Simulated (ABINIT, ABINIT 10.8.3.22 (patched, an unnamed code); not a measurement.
# LiHF2 (R-3m): G0W0 with ABINIT, start to end

Aim: the G0W0 gap of LiHF2 (R-3m) on LDA, step by step.

Main program and level: ABINIT 10.8.3.22 (patched build); LDA and many-body steps on it, plane waves.

## (1) Starting point

Symmetry: R-3m, No. 166, trigonal system. The conventional cell has a = 2.934 Å, b = 2.934 Å, c = 13.100 Å, α = 90.00°, β = 90.00°, γ = 120.00°. Nearest to Li lie 6 F at 1.99 Å. Nearest to H lie 2 F at 1.14 Å. Nearest to F lie 1 H at 1.14 Å and 3 Li at 1.99 Å. Farther neighbours and most contacts between anions are not listed.

The cell and positions are those that the Materials Project relaxed with its own functionals (PBE, PBE+U or r2SCAN), kept fixed.

## (2) Ground state

This step: ABINIT 10.8.3.22 (patched build); DFT, LDA, plane waves, norm-conserving pseudopotentials.

The ground-state density comes first.

Contents of run.abi:

```
acell 3*1.0 Angstrom
rprim 
  1.466983587415 0.846963369091 4.366688724100
  -1.466983587415 0.846963369091 4.366688724100
  0.000000000000 -1.693926738182 4.366688724100
ntypat 3
znucl 3 1 9
natom 4
typat 1 2 3 3
xred 
  0.000000000000 0.000000000000 0.000000000000
  0.500000000000 0.500000000000 0.500000000000
  0.413301880000 0.413301880000 0.413301880000
  0.586698120000 0.586698120000 0.586698120000
pp_dirpath "pseudos"
pseudos "Li.upf, H.upf, F.upf"
ecut 36
ngkpt 8 8 8
nshiftk 1
shiftk 0 0 0
kptopt 1
chksymbreak 0
nband 15
occopt 1
tolvrs 1e-10
nstep 60
prtwf 0
optforces 0
optstress 0
indata_prefix "in"
outdata_prefix "out"
tmpdata_prefix "tmp"
```

Started as:

```
> abinit run.abi > log
```

Numbers of over 12 decimals in the logs are rounded to 6 here.

Log:

```text
.Version 10.8.3.22 of ABINIT. v10.8.2 released Aug 2026.

 Symmetries : space group R-3 m (#166); Bravais hR (rhombohedral)
================================================================================
 Values of the parameters that define the memory need of the present run
     intxc =       0    ionmov =       0      iscf =       7    lmnmax =       5
     lnmax =       5     mgfft =      48  mpssoang =       3    mqgrid =    3001
     natom =       4  nloc_mem =       1    nspden =       1   nspinor =       1
    nsppol =       1      nsym =      12    n1xccc =    2501    ntypat =       3
    occopt =       1   xclevel =       1
-    mband =          15        mffmem =           1         mkmem =          65
       mpw =        2295          nfft =      110592          nkpt =          65
================================================================================
  Rough estimation (10% accuracy) of disk space for files :
================================================================================

--------------------------------------------------------------------------------
------------- Echo of variables that govern the present computation ------------
--------------------------------------------------------------------------------
 -outvars: echo values of preprocessed input variables --------
            acell      1.8897261259E+00  1.8897261259E+00  1.8897261259E+00 Bohr

      chksymbreak           0
             ecut      3.60000000E+01 Hartree
-          fftalg         112

              ixc       -1012
              kpt      0.00000000E+00  0.00000000E+00  0.00000000E+00
                       1.25000000E-01  0.00000000E+00  0.00000000E+00
                       2.50000000E-01  0.00000000E+00  0.00000000E+00
                       3.75000000E-01  0.00000000E+00  0.00000000E+00
                       5.00000000E-01  0.00000000E+00  0.00000000E+00
                       1.25000000E-01  1.25000000E-01  0.00000000E+00
                       2.50000000E-01  1.25000000E-01  0.00000000E+00
                       3.75000000E-01  1.25000000E-01  0.00000000E+00
                       5.00000000E-01  1.25000000E-01  0.00000000E+00
   [... 39 further rows ...]
                       5.00000000E-01  2.50000000E-01  2.50000000E-01
                      -3.75000000E-01  2.50000000E-01  2.50000000E-01
                       outvar_i_n : Printing only first  50 k-points.
         kptrlatt        8    0    0      0    8    0      0    0    8
          kptrlen      4.43551554E+01
P           mkmem          65
            natom           4
            nband          15
            ngfft          48      48      48
             nkpt          65
            nstep          60
             nsym          12
           ntypat           3
              occ      2.000000  2.000000  2.000000  2.000000  2.000000  2.000000
                       2.000000  2.000000  2.000000  0.000000  0.000000  0.000000
[...]
optforces           0
        optstress           0
            prtwf           0
            rprim      1.4669835874E+00  8.4696336909E-01  4.3666887241E+00
[...]
spgroup         166

           tolvrs      1.00000000E-10

             xred      0.0000000000E+00  0.0000000000E+00  0.0000000000E+00
[...]
znucl        3.00000    1.00000    9.00000

================================================================================

 chkinp: Checking input parameters for consistency.

================================================================================
== DATASET  1 ==================================================================
-   mpi_nproc: 1, omp_nthreads: -1 (-1 if OMP is not activated)

--- !DatasetInfo
iteration_state: {dtset: 1, }
dimensions: {natom: 4, nkpt: 65, mband: 15, nsppol: 1, nspinor: 1, nspden: 1, mpw: 2295, }
cutoff_energies: {ecut:  36.0, pawecutdg:  -1.0, }
electrons: {nelect:   1.80000000E+01, charge:   0.00000000E+00, occopt:   1.00000000E+00, tsmear:   1.00000000E-02, }

 Real(R)+Recip(G) space primitive vectors, cartesian coordinates (Bohr,Bohr^-1):
 R(1)=  2.7721972  1.6005288  8.2518458  G(1)=  0.1803623  0.1041323  0.0403950
 R(2)= -2.7721972  1.6005288  8.2518458  G(2)= -0.1803623  0.1041323  0.0403950
 R(3)=  0.0000000 -3.2010576  8.2518458  G(3)=  0.0000000 -0.2082645  0.0403950
 Unit cell volume ucvol=  2.1967972E+02 bohr^3
 Angles (23,13,12)=  3.65053538E+01  3.65053538E+01  3.65053538E+01 degrees

 getcut: wavevector=  0.0000  0.0000  0.0000  ngfft=  48  48  48
         ecut(hartree)=     36.000   => boxcut(ratio)=   2.00844

--- Pseudopotential description ------------------------------------------------
- Li Generated using ONCVPSP code by D. R. Hamann
-  3.00000   3.00000  180309                  znucl, zion, pspdat
12 -1012 1 -1 1944                            pspcod,pspxc,lmax,lloc,mmax
     nproj     2     2     0
  pspatm : epsatm=    2.61415252
         --- l  ekb(1:nproj) -->
[...]
pspatm: atomic psp has been read  and splines computed

- H Generated using ONCVPSP code by D. R. Hamann
-  1.00000   1.00000  180309                  znucl, zion, pspdat
12 -1012 1 -1 1180                            pspcod,pspxc,lmax,lloc,mmax
     nproj     2     1     0
  pspatm : epsatm=    0.35439867
         --- l  ekb(1:nproj) -->
[...]
1   -0.275071
 pspatm: atomic psp has been read  and splines computed

- F Generated using ONCVPSP code by D. R. Hamann
-  9.00000   7.00000  201202                  znucl, zion, pspdat
12 -1012 2 -1 824                             pspcod,pspxc,lmax,lloc,mmax
     nproj     2     2     1
  pspatm : epsatm=    4.94580260
         --- l  ekb(1:nproj) -->
[...]
2   -2.364936
 pspatm: atomic psp has been read  and splines computed

   2.31482815E+02                                ecore*ucvol(ha*bohr**3)
--------------------------------------------------------------------------------

_setup2: Arith. and geom. avg. npw (full set) are    2266.322    2266.297

================================================================================

--- !BeginCycle
iteration_state: {dtset: 1, }
solver: {iscf: 7, nstep: 60, nline: 4, wfoptalg: 0, }
tolerances: {tolvrs: 1.00E-10, }

     iter   Etot(hartree)      deltaE(h)  residm     vres2
 ETOT  1  -56.940477009742    -5.694E+01 6.753E-02 5.208E+02
 ETOT  2  -56.976643871723    -3.617E-02 1.106E-02 2.476E+02
 ETOT  3  -57.023454487339    -4.681E-02 7.004E-03 1.474E+01
 ETOT  4  -57.024521615170    -1.067E-03 1.451E-03 3.646E-01
 ETOT  5  -57.024530199311    -8.584E-06 1.285E-03 5.086E-03
 ETOT  6  -57.024530616473    -4.172E-07 4.249E-04 7.104E-05
 ETOT  7  -57.024530622123    -5.650E-09 2.788E-04 1.675E-06
 ETOT  8  -57.024530622181    -5.791E-11 2.917E-04 8.737E-08
 ETOT  9  -57.024530622187    -6.551E-12 1.363E-04 1.979E-10
 ETOT 10  -57.024530622183     4.249E-12 9.746E-05 5.782E-12

 At SCF step   10       vres2   =  5.78E-12 < tolvrs=  1.00E-10 =>converged.

--- !ResultsGS
iteration_state: {dtset: 1, }
comment   : Summary of ground state results
lattice_vectors:
- [  2.7721972,   1.6005288,   8.2518458, ]
- [ -2.7721972,   1.6005288,   8.2518458, ]
- [  0.0000000,  -3.2010576,   8.2518458, ]
lattice_lengths: [   8.85097,    8.85097,    8.85097, ]
lattice_angles: [ 36.505,  36.505,  36.505, ] # degrees, (23, 13, 12)
lattice_volume:   2.1967972E+02
convergence: {deltae:  4.249E-12, res2:  5.782E-12, residm:  9.746E-05, diffor:  0.000E+00, }
etotal    :  -5.70245306E+01
entropy   :   0.00000000E+00
fermie    :  -1.01567084E-01
cartesian_stress_tensor: null
pressure_GPa: null
xred      :
- [  0.0000E+00,   0.0000E+00,   0.0000E+00, Li]
- [  5.0000E-01,   5.0000E-01,   5.0000E-01,  H]
- [  4.1330E-01,   4.1330E-01,   4.1330E-01,  F]
- [  5.8670E-01,   5.8670E-01,   5.8670E-01,  F]
cartesian_forces: null
force_length_stats: {min: null, max: null, mean: null, }

 Integrated electronic density in atomic spheres:
 ------------------------------------------------
 Atom  Sphere_radius  Integrated_density
[...]
4        2.00000          7.13239237
================================================================================

 ----iterations are completed or convergence reached----

 Mean square residual over all n,k,spin=   32.743E-08; max=  97.459E-06
 reduced coordinates (array xred) for    4 atoms
       0.000000000000      0.000000000000      0.000000000000
       0.500000000000      0.500000000000      0.500000000000
       0.413301880000      0.413301880000      0.413301880000
       0.586698120000      0.586698120000      0.586698120000
 rms dE/dt=  0.0000E+00; max dE/dt=  0.0000E+00; dE/dt below (all hartree)
    1       0.000000000000      0.000000000000      0.000000000000
    2       0.000000000000      0.000000000000      0.000000000000
    3       0.000000000000      0.000000000000      0.000000000000
    4       0.000000000000      0.000000000000      0.000000000000

 cartesian coordinates (angstrom) at end:
    1      0.000000     0.000000     0.000000
    2     -0.000000    -0.000000     6.550033
    3     -0.000000     0.000000     5.414282
    4     -0.000000     0.000000     7.685784
 length scales=  1.889726125908  1.889726125908  1.889726125908 bohr
              =  1.000000000000  1.000000000000  1.000000000000 angstroms
 prteigrs : about to open file out_EIG
 Fermi (or HOMO) energy (hartree) =  -0.10157   Average Vxc (hartree)=  -0.36686
 Eigenvalues (hartree) for nkpt=  65  k points:
 kpt#   1, nband= 15, wtk=  0.00195, kpt=  0.0000  0.0000  0.0000 (reduced coord)
  -1.54511   -0.86242   -0.80642   -0.31406   -0.11654   -0.11654   -0.11380   -0.10904
  -0.10904    0.19618    0.36890    0.51640    0.58138    0.63051    0.63051
 prteigrs : prtvol=0 or 1, do not print more k-points.

--- !EnergyTerms
iteration_state     : {dtset: 1, }
comment             : Components of total free energy in Hartree
kinetic             :  3.80916663956128E+01
hartree             :  1.74391764004877E+01
xc                  : -1.28042548776419E+01
Ewald energy        : -3.43368924625238E+01
psp_core            :  1.05372864235170E+00
local_psp           : -5.64306308917524E+01
non_local_psp       : -1.00373238287172E+01
total_energy        : -5.70245306221831E+01
total_energy_eV     : -1.55171652825600E+03
band_energy         : -8.39545649691816E+00

== END DATASET(S) ==============================================================
================================================================================

 -outvars: echo values of variables after computation  --------
           etotal     -5.7024530622E+01
            nband          15
             nkpt          65
          spgroup         166
 [... the other variables as echoed above ...]

 Calculation completed.
```

Elapsed: 2.9 min, on 1 MPI rank of Arm Neoverse N1, shared host; peak memory 0.11 GiB.

This step gave:

```yaml
total_energy: -1551.7165 eV
gap: 8.102 eV
k_of_the_valence_top: 0.5, 0.5, 0.5
k_of_the_conduction_bottom: 0, 0, 0
least_direct_gap: 8.305 eV
```

The gap is indirect, with the least direct gap 0.20 eV higher.

(Part 1 of 3 ends here.)

[Paths, hosts, dates, memory and timing lines, banners, echoed tables and standing remarks are left out of the program output.]

[Logs are printed without paths, hosts, clocks, repeated set-up lines and the standing remarks that a program may print on its own settings, such as how far it seeks lower states.]

[Runs of the session that timed out or met a known fault of the program may be left out.]

[Hosts, paths, dates, database ids (printed as entryN), source tags and the programs' standing remarks are cut or masked in the printed files.]

[G0W0 gaps are taken among the corrected bands and points alone; a level outside them can change the order at an edge.]

[Where the unnamed code stands beside ABINIT at settings called matched, ABINIT's density can come from a denser mesh and the files from another edition; pairs whose starting gaps differed by over 0.03 eV were left out, so agreement reads better than it is.]
